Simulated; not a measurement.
## V_O (−1) in a 54-atom cell of MgO (Fm-3m)

Wanted: the geometry of V_O at charge −1 in MgO (Fm-3m), and the states that it brings. We take a cell of 54 host atoms with 1 O taken out.

Calculated with an electronic-structure code; plane-wave PAW DFT, r2SCAN and PBEsol; relaxation and single points of a defect supercell at fixed charge in a uniform background.

### 1. Set-up

The cell holds 53 atoms: 27 Mg and 26 O. Its edges and angles: a = 8.919 Å, b = 8.919 Å, c = 8.919 Å, α = 60.0°, β = 60.0°, γ = 60.0°. It derives from MgO (space group Fm-3m). Nearest the centre at fractional (0.500, 0.500, 0.500): Mg46 at 2.10 Å, Mg50 at 2.10 Å, Mg34 at 2.10 Å, Mg28 at 2.10 Å, Mg44 at 2.10 Å, Mg32 at 2.10 Å, O26 at 2.97 Å, O24 at 2.97 Å. The cell carries charge −1.

Structure file:

```xyz
53
Lattice="0.0000 6.3066 6.3066 6.3066 0.0000 6.3066 6.3066 6.3066 0.0000" Properties=species:S:1:pos:R:3 pbc="T T T"
Mg    0.0000    0.0000    0.0000
O     2.1022    2.1022    2.1022
Mg    2.1022    2.1022    0.0000
O     4.2044    4.2044    2.1022
Mg    4.2044    4.2044    0.0000
O     6.3066    6.3066    2.1022
Mg    2.1022    0.0000    2.1022
O     4.2044    2.1022    4.2044
Mg    4.2044    2.1022    2.1022
O     6.3066    4.2044    4.2044
Mg    6.3066    4.2044    2.1022
O     8.4088    6.3066    4.2044
Mg    4.2044    0.0000    4.2044
O     6.3066    2.1022    6.3066
Mg    6.3066    2.1022    4.2044
O     8.4088    4.2044    6.3066
Mg    8.4088    4.2044    4.2044
O    10.5110    6.3066    6.3066
Mg    0.0000    2.1022    2.1022
O     2.1022    4.2044    4.2044
Mg    2.1022    4.2044    2.1022
O     4.2044    6.3066    4.2044
Mg    4.2044    6.3066    2.1022
O     6.3066    8.4088    4.2044
Mg    2.1022    2.1022    4.2044
O     4.2044    4.2044    6.3066
Mg    4.2044    4.2044    4.2044
Mg    6.3066    6.3066    4.2044
O     8.4088    8.4088    6.3066
Mg    4.2044    2.1022    6.3066
O     6.3066    4.2044    8.4088
Mg    6.3066    4.2044    6.3066
O     8.4088    6.3066    8.4088
Mg    8.4088    6.3066    6.3066
O    10.5110    8.4088    8.4088
Mg    0.0000    4.2044    4.2044
O     2.1022    6.3066    6.3066
Mg    2.1022    6.3066    4.2044
O     4.2044    8.4088    6.3066
Mg    4.2044    8.4088    4.2044
O     6.3066   10.5110    6.3066
Mg    2.1022    4.2044    6.3066
O     4.2044    6.3066    8.4088
Mg    4.2044    6.3066    6.3066
O     6.3066    8.4088    8.4088
Mg    6.3066    8.4088    6.3066
O     8.4088   10.5110    8.4088
Mg    4.2044    4.2044    8.4088
O     6.3066    6.3066   10.5110
Mg    6.3066    6.3066    8.4088
O     8.4088    8.4088   10.5110
Mg    8.4088    8.4088    8.4088
O    10.5110   10.5110   10.5110
```

Screening for the image-charge correction: ε∞ = 3.23, ε0 = 10.09, from a response run on this crystal (DFPT, PBEsol) at that run's own cell.

The cell's shortest repeat is 8.9 Å.

The run is spin-polarised, with the moment locked to 1 μB.

### 2. Relaxing the atoms, r2SCAN

Each atom starts 0.05 Å or so off its site in a random direction: a symmetric start keeps its symmetry, and would miss off-centre moves and Jahn–Teller distortions. Forces are taken at one point at (¼, ¼, ¼). The cell holds 1 electron more than the neutral one, with a uniform background that keeps it neutral on the whole. The electron count is odd, so at least one spin is unpaired; this run locks the moment at 1 μB.

qm1_M1.relax/input.yaml reads:

```yaml
crystal:
  lattice:
    - [0.0, 2.10219755, 2.10219755]
    - [2.10219755, 0.0, 2.10219755]
    - [2.10219755, 2.10219755, 0.0]
  atoms:
    - { symbol: Mg, position: [0.0, 0.0, 0.0] }
    - { symbol: O, position: [0.5, 0.5, 0.5] }
  supercell: [3, 3, 3]
  defects: [{ vacancy: 27 }]
total_charge: -1
basis:
  ecutwfc: 500
  xc_grid: 2
hamiltonian:
  xc: r2scan
kpoints:
  mp_grid: { grid: [1, 1, 1], shift: [0.25, 0.25, 0.25] }
magnetization:
  spin_polarized: true
  initial_magnetization: 1
  spin_locking: { lock_magnetization: hard }
scf:
  occupations: { method: fixed }
  max_iter: 60
output:
  forces: true
  charged_corrections: { epsilon: 3.23, static_epsilon: 10.09 }
relax:
  f_tol: 0.02
  max_steps: 80
  random_displacement: { amplitude: 0.05, seed: 4052 }
checkpoint:
  write: "../qm1_M1.relax.run"
  compress: false
  write_wavefunctions: true
  write_every: 100000
```

Run with:

```sh
> dft run input.yaml --threads 4 --pin off --max-ram 7536MiB --backend cpu --events-out ev --progress --plain --runs-dir out
```

Numbers of over 12 decimals in the logs are rounded to 6 here.

The program printed:

```text
[... repeated set-up lines and file paths are left out, and long positions are rounded to six places ...]
Warning: This run holds its total moment fixed (magnetization.spin_locking.lock_magnetization: hard) and mixes its density by anderson or broyden (scf.mixing.algorithm, typed or taken by auto). [...]
Engine: dft, aarch64-unknown-linux-gnu
Pseudopotentials: kind: paw
Pseudopotential: Mg, paw, valence charge 10, recommended cutoff 500 eV (meta_gga), Mg.paw
Pseudopotential: O, paw, valence charge 6, recommended cutoff 500 eV (meta_gga), O.paw
Functional definition: r2SCAN
  parameter k0 = 0.174
  parameter k1 = 0.065
  parameter a1 = 4.9479
  exchange = r2scan_x(k0 = k0, k1 = k1, a1 = a1)
  correlation = r2scan_c
Crystal: 53 atoms, lattice volume = 501.666 Å³
Basis set: ecut = 500 eV, 12675 PW (Γ), exchange–correlation on 144×144×144 points (8 copies of the dense FFT grid, shifted against one another)
Bands: 267, of which v1, the nominal top of the filled ones, is band 214 counted from 1 (213 counted from 0)
Symmetry: 1 space group operations
k-points: 1
Non-local potential: Mg, projectors of the file, l = 0: 3, l = 1: 2, l = 2: 1
Non-local potential: O, projectors of the file, l = 0: 2, l = 1: 2, l = 2: 1
PAW form: soft (Blöchl's): semilocal exchange-correlation on the pseudo side does not see the compensation charge
PAW frozen core: Mg, regenerated for the run's functional (the file was generated under x = pbe(κ = 0.804, μ = 0.219515), c = pbe(β = 0.066725))
PAW frozen core: O, regenerated for the run's functional (the file was generated under x = pbe(κ = 0.804, μ = 0.219515), c = pbe(β = 0.066725))
PAW one-centre angular grid: Mg, 302 points (default); XC on 224 Gauss nodes
PAW one-centre angular grid: O, 302 points (default); XC on 160 Gauss nodes
Initial density: superposition of atomic densities (chi_scale 0.1, normalization cell, long waves kept (reshape's long-wave potential 0.34 eV rms))
Starting moments: Σ|m| = 1 μB on 53 of 53 sites
Initial wavefunctions: pseudopotential atomic-orbital guess
Functional: x = r2scan, c = r2scan; τ floored in thin density (d = 2e-4 eV/Å³)
SCF iter   1: F=—  HF=-66857.536196 eV  |F-HF|=—  |Δ(HF+E_count)|=         —  Δρ=3.85e-2 (↑3.49e-2 ↓3.85e-2)  dr2=1.59e1  dr2_τ=4.64e-1  dr2_m=3.01e-2  M=1.000 μB ∫|m|=1.002 μB  β_m=1.20  ethr=3.10e-3  ⟨swp⟩=4.0  Hψ=1510  notcnv=0  defer=100
preconditioner: auto → Resta (q_TF=auto, 2.656 Å⁻¹)  ε∞=3.0  [insulator: Δε(μ)=0.655 eV  Ē_g=16.910 eV  n_scr=168 (ndim 8)  ℏωp=24.1 eV  f_vac=0.000  ε∞_Penn≈3.0]
spin=Collinear: Resta preconditioning applied to the charge; magnetization (m = ρ↑ − ρ↓) channel mixes plain (no charge-response kernel on spin).
SCF iter   2: F=—  HF=-66862.832532 eV  |F-HF|=—  |Δ(HF+E_count)|=    5.30e0  Δρ=2.61e-2 (↑2.61e-2 ↓2.54e-2)  dr2=8.65e0  dr2_τ=8.58e-2  dr2_m=2.49e-3  M=1.000 μB ∫|m|=1.061 μB  β_m=1.20  ethr=3.10e-3  ⟨swp⟩=3.0  Hψ=952  notcnv=0  defer=100  κ⁻¹=1.0e0(r=1)
SCF iter   3: F=—  HF=-66865.331906 eV  |F-HF|=—  |Δ(HF+E_count)|=    2.50e0  Δρ=8.93e-3 (↑8.07e-3 ↓8.93e-3)  dr2=9.61e-1  dr2_τ=2.00e-2  dr2_m=1.19e-2  M=1.000 μB ∫|m|=1.121 μB  β_m=1.20  ethr=2.03e-3  ⟨swp⟩=2.5  Hψ=881  notcnv=0  defer=100  κ⁻¹=1.1e-1(r=2)
SCF iter   4: F=—  HF=-66866.160432 eV  |F-HF|=—  |Δ(HF+E_count)|=   8.29e-1  Δρ=4.03e-3 (↑4.01e-3 ↓4.03e-3)  dr2=2.12e-1  dr2_τ=3.10e-3  dr2_m=3.05e-3  M=1.000 μB ∫|m|=1.073 μB  β_m=1.20  ethr=2.25e-4  ⟨swp⟩=4.0  Hψ=1033  notcnv=0  defer=102  κ⁻¹=9.7e-3(r=3)
SCF iter   5: F=—  HF=-66866.202347 eV  |F-HF|=—  |Δ(HF+E_count)|=   4.19e-2  Δρ=2.30e-3 (↑2.29e-3 ↓2.30e-3)  dr2=8.09e-2  dr2_τ=1.19e-3  dr2_m=6.45e-4  M=1.000 μB ∫|m|=1.036 μB  β_m=1.20  ethr=4.95e-5  ⟨swp⟩=4.0  Hψ=861  notcnv=0  defer=103  κ⁻¹=4.7e-3(r=4)
SCF iter   6: F=—  HF=-66866.243245 eV  |F-HF|=—  |Δ(HF+E_count)|=   4.09e-2  Δρ=7.76e-4 (↑7.10e-4 ↓7.76e-4)  dr2=6.43e-3  dr2_τ=1.18e-4  dr2_m=5.52e-4  M=1.000 μB ∫|m|=1.032 μB  β_m=1.20  ethr=1.89e-5  ⟨swp⟩=3.0  Hψ=862  notcnv=0  defer=103  κ⁻¹=1.3e-3(r=5)
SCF iter   7: F=—  HF=-66866.250903 eV  |F-HF|=—  |Δ(HF+E_count)|=   7.66e-3  Δρ=3.81e-4 (↑3.81e-4 ↓3.56e-4)  dr2=1.56e-3  dr2_τ=3.12e-5  dr2_m=8.28e-6  M=1.000 μB ∫|m|=1.036 μB  β_m=1.20  ethr=1.51e-6  ⟨swp⟩=3.0  Hψ=936  notcnv=0  defer=103  κ⁻¹=1.7e-4(r=6)
SCF iter   8: F=—  HF=-66866.252844 eV  |F-HF|=—  |Δ(HF+E_count)|=   1.94e-3  Δρ=1.76e-4 (↑1.70e-4 ↓1.76e-4)  dr2=3.85e-4  dr2_τ=7.71e-6  dr2_m=1.15e-6  M=1.000 μB ∫|m|=1.038 μB  β_m=1.20  ethr=3.65e-7  ⟨swp⟩=2.5  Hψ=625  notcnv=0  defer=103  κ⁻¹=1.7e-5(r=7)
SCF iter   9: F=—  HF=-66866.253343 eV  |F-HF|=—  |Δ(HF+E_count)|=   4.99e-4  Δρ=7.22e-5 (↑7.22e-5 ↓7.18e-5)  dr2=5.73e-5  dr2_τ=1.39e-6  dr2_m=4.87e-7  M=1.000 μB ∫|m|=1.037 μB  β_m=1.20  ethr=9.02e-8  ⟨swp⟩=2.0  Hψ=860  notcnv=0  defer=103  κ⁻¹=5.8e-6(r=8)
SCF iter  10: F=—  HF=-66866.253430 eV  |F-HF|=—  |Δ(HF+E_count)|=   8.66e-5  Δρ=2.57e-5 (↑2.44e-5 ↓2.57e-5)  dr2=6.86e-6  dr2_τ=1.42e-7  dr2_m=8.07e-8  M=1.000 μB ∫|m|=1.037 μB  β_m=1.20  ethr=2.34e-9  ⟨swp⟩=2.5  Hψ=1616  notcnv=0  κ⁻¹=7.2e-7(r=8)
SCF iter  11: F=-66866.253438 eV  HF=-66866.253436 eV  |F-HF|=1.81e-6  |Δ(HF+E_count)|=   6.27e-6  Δρ=1.49e-5 (↑1.49e-5 ↓1.33e-5)  dr2=2.19e-6  dr2_τ=4.70e-8  dr2_m=3.58e-8  M=1.000 μB ∫|m|=1.038 μB  ethr=1.61e-9  ⟨swp⟩=4.0  Hψ=1150  notcnv=0
SCF 1 converged in 11 iterations: F = -66866.253438 eV  dr2 = 2.19e-6
  greatest PAW one-centre occupation: 1.000 electrons in one spin orbital (limit 2), on the Mg atom at site 35 (counted from 0), in its partial waves of l = 0
relax step   1: F+E_penalty+E_count = -66866.25343772 eV  Δ(F+E_penalty+E_count) = +0.000e0 eV  max|allowed force component| = 9.309e-1 eV/Å  Δτ_max = 0.0000 Å  (11 SCF iters, dr2 threshold 1.00e-5 eV, accepted)
[... the SCF cycles and remarks between the steps are left out from here to the last step ...]
relax step   2: F+E_penalty+E_count = -66866.73411871 eV  Δ(F+E_penalty+E_count) = -4.807e-1 eV  max|allowed force component| = 4.841e-1 eV/Å  Δτ_max = 0.0482 Å  (7 SCF iters, dr2 threshold 5.42e-5 eV, accepted)
relax step   3: F+E_penalty+E_count = -66866.98598766 eV  Δ(F+E_penalty+E_count) = -2.519e-1 eV  max|allowed force component| = 4.104e-2 eV/Å  Δτ_max = 0.0416 Å  (7 SCF iters, dr2 threshold 1.46e-5 eV, accepted)
relax step   4: F+E_penalty+E_count = -66866.98650913 eV  Δ(F+E_penalty+E_count) = -5.215e-4 eV  max|allowed force component| = 3.533e-2 eV/Å  Δτ_max = 0.0049 Å  (8 SCF iters, accepted)
SCF iter   1: F=—  HF=-66866.986286 eV  |F-HF|=—  |Δ(HF+E_count)|=         —  Δρ=9.07e-5 (↑8.45e-5 ↓9.07e-5)  dr2=7.67e-5  dr2_τ=1.26e-4  dr2_m=9.26e-7  M=1.000 μB ∫|m|=1.036 μB  β_m=1.20  ethr=1.53e-7  ⟨swp⟩=6.0  Hψ=1320  notcnv=0  defer=102
SCF iter   2: F=—  HF=-66866.986929 eV  |F-HF|=—  |Δ(HF+E_count)|=   6.43e-4  Δρ=6.44e-5 (↑6.44e-5 ↓6.32e-5)  dr2=4.03e-5  dr2_τ=8.81e-7  dr2_m=2.71e-8  M=1.000 μB ∫|m|=1.036 μB  β_m=1.20  ethr=1.80e-8  ⟨swp⟩=2.0  Hψ=783  notcnv=0  defer=99  κ⁻¹=1.0e0(r=1)
SCF iter   3: F=—  HF=-66866.986937 eV  |F-HF|=—  |Δ(HF+E_count)|=   7.57e-6  Δρ=3.05e-5 (↑2.86e-5 ↓3.05e-5)  dr2=8.77e-6  dr2_τ=2.13e-7  dr2_m=3.80e-8  M=1.000 μB ∫|m|=1.036 μB  β_m=1.20  ethr=9.44e-9  ⟨swp⟩=2.0  Hψ=722  notcnv=0  defer=99  κ⁻¹=9.6e-2(r=2)
SCF iter   4: F=—  HF=-66866.986940 eV  |F-HF|=—  |Δ(HF+E_count)|=   3.96e-6  Δρ=7.62e-6 (↑7.62e-6 ↓7.33e-6)  dr2=5.99e-7  dr2_τ=9.55e-9  dr2_m=7.69e-9  M=1.000 μB ∫|m|=1.036 μB  β_m=1.20  ethr=2.05e-9  ⟨swp⟩=2.0  Hψ=861  notcnv=0  defer=100  κ⁻¹=4.6e-3(r=3)
SCF iter   5: F=—  HF=-66866.986941 eV  |F-HF|=—  |Δ(HF+E_count)|=   4.15e-7  Δρ=3.69e-6 (↑3.69e-6 ↓3.15e-6)  dr2=1.03e-7  dr2_τ=1.39e-9  dr2_m=3.28e-9  M=1.000 μB ∫|m|=1.036 μB  β_m=1.20  ethr=1.40e-10  ⟨swp⟩=2.0  Hψ=746  notcnv=0  defer=100  κ⁻¹=1.2e-3(r=4)
SCF iter   6: F=-66866.986941 eV  HF=-66866.986941 eV  |F-HF|=3.29e-8  |Δ(HF+E_count)|=   9.34e-8  Δρ=2.22e-6 (↑2.03e-6 ↓2.22e-6)  dr2=4.18e-8  dr2_τ=5.83e-10  dr2_m=1.35e-10  M=1.000 μB ∫|m|=1.036 μB  ethr=2.34e-11  ⟨swp⟩=3.0  Hψ=1286  notcnv=0
SCF 5 converged in 6 iterations: F = -66866.986941 eV  dr2 = 4.18e-8
relax step   5: F+E_penalty+E_count = -66866.98694103 eV  Δ(F+E_penalty+E_count) = -4.319e-4 eV  max|allowed force component| = 5.032e-3 eV/Å  Δτ_max = 0.0016 Å  (6 SCF iters, accepted)
NSCF: frozen V_eff on 1 k-points
the band table was solved once a step of the walk had ended and its energy, with any forces and stress, was formed, with the checks that follow a solve (2189 applications of the Hamiltonian). They found nothing against the state; [...]
iter 1 solved again at ethr=9.81e-12 eV; its pass at ethr=3.10e-3 eV (dr2=4.19e-8 eV) is discarded
SCF iter   1: F=—  HF=-66866.986941 eV  |F-HF|=—  |Δ(HF+E_count)|=         —  Δρ=2.22e-6 (↑2.03e-6 ↓2.22e-6)  dr2=4.19e-8  dr2_τ=5.84e-10  dr2_m=1.34e-10  M=1.000 μB ∫|m|=1.036 μB  β_m=1.20  ethr=9.81e-12  ⟨swp⟩=1.0  Hψ=1486  notcnv=0
SCF iter   2: F=-66866.986941 eV  HF=-66866.986941 eV  |F-HF|=1.91e-8  |Δ(HF+E_count)|=   1.82e-8  Δρ=1.60e-6 (↑1.60e-6 ↓1.56e-6)  dr2=2.29e-8  dr2_τ=3.34e-10  dr2_m=8.43e-12  M=1.000 μB ∫|m|=1.036 μB  ethr=9.81e-12  ⟨swp⟩=2.0  Hψ=969  notcnv=0
SCF 6 converged in 2 iterations: F = -66866.986941 eV  dr2 = 2.29e-8
NSCF: frozen V_eff on 1 k-points
the band table was solved once a step of the walk had ended and its energy, with any forces and stress, was formed, with the checks that follow a solve (1572 applications of the Hamiltonian). They found nothing against the state; [...]
SCF converged after 2 iterations
Stability not checked: this state was not tested for a lower state beside it, because the mixer in use, unlike msr1, does not test its closes by its own steps (another_mixer; see scf.mixing.algorithm and scf.lower_state_search)
Magnetization: 1.0000 μB (214.0000 up, 213.0000 down)
Absolute magnetization: 1.0362 μB (∫|ρ↑−ρ↓|, with the PAW one-centre terms)
Spin contamination: 0.0006 ħ² per cell (⟨S²⟩ above its minimum at these occupations)
Per-site moments (μB) at R_I (Å): [(0.00714143, 0.867661), (0.0086107, 0.867172), (0.0044643, 0.865596), [... 50 left out ...]
Free energy (F): -66866.986941 eV
Harris-Foulkes:  -66866.986941 eV  (|F-HF|=1.91e-8)
Internal energy: -66866.986941 eV  (E = F + TS)
E sigma→0 (E₀):  -66866.986941 eV
Fermi energy:    13.958022 (↑ 13.958022, ↓ 10.309951) eV
--- Per-component energies (eV) ---
  E_band       = -8457.202997
  E_kinetic    = 6774.065619
  E_local      = -43560.904629  (includes V_loc(G=0)·N_el)
  E_nonlocal   = 3805.773325
  E_hartree    = 15155.440100
  E_xc         = -2724.439791
  E_vxc        = -3932.374465  (∫ρ·V_xc dr)
  E_paw        = -12151.315443  (= ΣΔE_a)
  E_vpaw       = -2108.746561  (= ΣTr[D̂ρ^β])
  E_aug_tail   = 0.026788  (compensation charges beyond the density's cutoff)
  E_vtau       = 254.076144  (kinetic-family band-sum trace: ∫τ·v_τ [+ j·A + Jᵃ·Aᵃ] dr)
  E_ewald      = -34164.094827
  E_core_change = -1.538084  (= ΣΔE_core)
  E_smearing   = -0.000000  (= −TS)
  E_closure    = -0.000000  (closes the sum)
  E_deformation_potential = -18.255340  (in the stress; not in F)
  Σ components = -66866.986941   (vs F -66866.986941, Δ=0.00e0)
--- Forces (eV/Å), atoms counted from 1 ---
  atom   1  Mg    -0.00094210    -0.00032714    -0.00071485
  atom   2  O      0.00096141     0.00220663    -0.00210847
  [... 9 atoms left out ...]
  atom  12  O     -0.00021730    -0.00119660     0.00042785
  [... 3 atoms left out ...]
  atom  16  O     -0.00021730    -0.00027995    -0.00123721
  [... 11 atoms left out ...]
  atom  28  Mg    -0.00001725    -0.00171118    -0.00071191
  atom  29  O     -0.00172930     0.00137986     0.00370925
  [... 1 atom left out ...]
  atom  31  O     -0.00157832    -0.00019620    -0.00196910
  atom  32  Mg    -0.00307500     0.00007993    -0.00108078
  [... 1 atom left out ...]
  atom  34  Mg     0.00049081     0.00177288    -0.00114291
  [... 9 atoms left out ...]
  atom  44  Mg     0.00133512    -0.00023844     0.00137260
  [... 1 atom left out ...]
  atom  46  Mg     0.00186389    -0.00047424     0.00440743
  [... 3 atoms left out ...]
  atom  50  Mg    -0.00079501     0.00359607     0.00016364
  [... 3 atoms left out ...]
  max |Σ_I F_I| component: 1.53e-2 eV/Å
--- Charged-cell corrections in eV (Makov–Payne, q = -1.000 e, ε = 10.090) ---
  F (periodic)     = -66866.986941  (uncorrected; the corrections below are reported, never added to it)
  E_corr1          = +0.259377  (monopole, q²α_M/2εL)
  F Makov-Payne    = -66866.727564  (F + E_corr1; no measured alignment; for a localised charge, not one spread in a band: unchecked)
  no potential alignment in this run, which stands beside a crystal: run the host's input off dft write-host-input, and read the two finished runs by dft place-levels (neither reads a slab, a wire or a sheet, whose cell leaves a vacuum)
--- Band table (eV) ---
  k-point 0 ↑: bands = ["-67.3045", "-67.3029", "-67.3016", "-67.3015", [... 259 left out ...] "21.0846", "21.2598", "21.2726", "21.2729"]
  k-point 0 ↓: bands = ["-67.3003", "-67.2987", "-67.2974", "-67.2973", [... 259 left out ...] "21.1540", "21.3539", "21.3544", "21.3548"]
--- Relaxed structure (5 steps of the walk, 5 accepted, 0 SCFs on fresh bases) ---
  F+E_penalty+E_count = -66866.98694103 eV   max|allowed force component| = 5.032e-3 eV/Å
  atoms:
    - { symbol: Mg, position: [-0.000137, 0.000148, -0.000164] }
    - { symbol: O, position: [0.166508, 0.166784, 0.166432] }
    [... 9 atoms left out ...]
    - { symbol: O, position: [0.165795, 0.500140, 0.833909] }
    [... 3 atoms left out ...]
    - { symbol: O, position: [0.165793, 0.834226, 0.499823] }
    [... 11 atoms left out ...]
    - { symbol: Mg, position: [0.332331, 0.332601, 0.666819] }
    - { symbol: O, position: [0.499639, 0.499947, 0.834390] }
    [... 1 atom left out ...]
    - { symbol: O, position: [0.499855, 0.834230, 0.165768] }
    - { symbol: Mg, position: [0.332302, 0.667125, 0.332310] }
    [... 1 atom left out ...]
    - { symbol: Mg, position: [0.332891, 0.667699, 0.667380] }
    [... 9 atoms left out ...]
    - { symbol: Mg, position: [0.666850, 0.332572, 0.332276] }
    [... 1 atom left out ...]
    - { symbol: Mg, position: [0.667406, 0.333115, 0.667407] }
    [... 3 atoms left out ...]
    - { symbol: Mg, position: [0.667384, 0.667694, 0.332866] }
    [... 3 atoms left out ...]
```

It took 3.8 min on 4 threads of Arm Neoverse N1, shared host; peak memory 2.4 GiB; 15 min of CPU time.

The steps of the relaxation:

```
step  energy less that of the first step (eV)  largest force component (eV/Å)
   1                                   0.0000                          0.9309
   2                                  -0.4807                          0.4841
   3                                  -0.7326                          0.0410
   4                                  -0.7331                          0.0353
   5                                  -0.7335                          0.0050
```

The atoms that moved most (Å, from the sites as typed, ahead of the random displacement):

```
atom      dx      dy      dz  length
Mg44  -0.011  -0.004  -0.004   0.012
Mg34   0.011   0.004   0.004   0.012
Mg46   0.003   0.011   0.003   0.012
Mg50   0.004   0.003   0.011   0.012
Mg32  -0.003  -0.011  -0.004   0.012
Mg28  -0.004  -0.003  -0.011   0.012
 O33   0.006  -0.003   0.006   0.010
 O22  -0.007   0.002  -0.006   0.009
```

The largest force component ends at 0.0050 eV/Å, within the tolerance of 0.02 eV/Å. The energy fell by 0.73 eV, counted from the randomly displaced start.

Neighbours of the ideal centre at the end:

```
atom  distance (Å)
Mg46         2.112
Mg28         2.113
Mg50         2.113
Mg34         2.113
Mg44         2.114
Mg32         2.115
 O39         2.978
 O24         2.978
 O12         2.979
 O43         2.980
 O29         2.981
 O45         2.981
 O16         2.981
 O31         2.981
 O33         2.982
 O22         2.982
```

(Continued in part 2 of 3.)

[Logs are printed without paths, hosts, clocks, repeated set-up lines and the standing remarks that a program may print on its own settings, such as how far it seeks lower states.]

[Hosts, paths, dates, database ids (printed as entryN), source tags and the programs' standing remarks are cut or masked in the printed files.]

[A defect's name tells the site on which it was built; relaxed atoms can leave that site.]

[For some hosts the program warned that the k-mesh of the response run may be too coarse for force constants and the static dielectric constant; such warnings are not shown here.]
